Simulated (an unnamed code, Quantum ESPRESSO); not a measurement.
# Al: heat capacity C_V against temperature, fitted and tested on a withheld row

This is not the structure that Al takes at ambient pressure and room temperature (fcc); it is a model or a phase of other conditions.

System: Al, 4 Al in the cell, space group P6_3/mmc. Cell as run: a = 2.818, b = 2.818, c = 9.171 Å, angles 90.0, 90.0, 120.0°, 4 atoms.

Method: DFT LDA, scalar-relativistic, plane waves, PseudoDojo norm-conserving pseudopotentials (Quantum ESPRESSO 7.5). Settings shared by all rows: cutoff 32 Ry, 12×12×4 k-mesh, Marzari-Vanderbilt occupations, smearing width 0.02 Ry, 3×3×1 q-mesh, acoustic sum rule “simple”, DOS mesh 18×18×5. QE PseudoDojo and the unnamed code, PAW differ by 1.1 cm⁻¹ in the root mean square and by 1.8 cm⁻¹ at most, 0.6 % of the highest mode compared (acoustic modes at Γ left out; ph.x's values are those before the sum rule); the two use different potentials, and the cell was not relaxed for the second set. These are harmonic frequencies at zero temperature: anharmonic shifts and linewidths and thermal expansion are left out. The relaxation ran at 32 Ry, under the 44 Ry recommended for these files; the stress of so short a basis can leave the cell about one per cent too small. The q mesh stands for a supercell only 8.5 Å across, so branches between the solved wavevectors are rough.

Harmonic thermodynamic functions per atom, summed over the density of states scaled to three modes an atom; melting is ignored.

Results; the value marked ? is withheld:

```
temperature (K)  heat capacity C_V (J/mol-atom/K)
              0                              0.00
             50                              3.70
            100                             12.60
            200                             20.49
            300                             22.79
            400                                 ?
            500                             24.13
            600                             24.38
            700                             24.52
            800                             24.62
            900                             24.69
           1000                             24.74
```

Fit the rows given and predict the heat capacity C_V at temperature = 400 K.

**Law.** At high temperature the harmonic heat capacity approaches 3R as C_V = 3R (1 − Θ²/20T² + b/T⁴), a parabola in 1/T², with Θ the second-moment Debye temperature. Only rows above 0.85 × 3R are used. In symbols, C_V = c0 + c1 w + c2 w², w = 10⁴/T², with heat capacity C_V in J/mol-atom/K.

**Fit.** Least squares on 7 rows gives c0 = 24.9456, c1 = -20.9115 and c2 = 13.6041.

```
temperature (K)         w  computed     fit  computed − fit
            300   0.11111     22.79  22.790           0.000
            500      0.04     24.13  24.131          -0.001
            600  0.027778     24.38  24.375           0.005
            700  0.020408     24.52  24.525          -0.005
            800  0.015625     24.62  24.622          -0.002
            900  0.012346     24.69  24.690           0.000
           1000      0.01     24.74  24.738           0.002
```

The intercept, 24.95, stands against 3R = 24.94 J/(mol K). From the linear term, Θ = √(−20 × 10⁴ c1 / c0) = 409 K.

**Prediction.** At temperature = 400 K, w = 0.0625, so the law predicts 23.692 J/mol-atom/K. The computed value is 23.70 J/mol-atom/K, 0.008 above the prediction (under 0.1 % of it). The row lies between fitted rows, so this is an interpolation. The miss is 3 times the rms residual of the fit, 0.003.

Measured cost of this study's runs, whether or not they are used above (LDA, Al, 4 atoms, k-mesh 12×12×4, cutoff 32 Ry), on shared hosts:

| program | run | q-mesh | hardware | wall time |
| --- | --- | --- | --- | --- |
| Quantum ESPRESSO's pw.x | SCF | – | 4 MPI ranks of Arm Neoverse V2 | 2.9 s |
| Quantum ESPRESSO's ph.x | phonons by linear response | 3×3×1 | 4 MPI ranks of Arm Neoverse V2 | 4.8 min |
| Quantum ESPRESSO's matdyn.x | phonon density of states | 3×3×1 | 1 thread of Arm Neoverse V2 | 4.6 s |

Each time is that of one step. Some steps read the files of earlier runs, which need not all be listed here.

[Host names and launcher messages were left out of these logs when they were recorded.]

[Logs are printed without paths, hosts, clocks, repeated set-up lines and the standing remarks that a program may print on its own settings, such as how far it seeks lower states.]

[Hosts, paths, dates, database ids (printed as entryN), source tags and the programs' standing remarks are cut or masked in the printed files.]
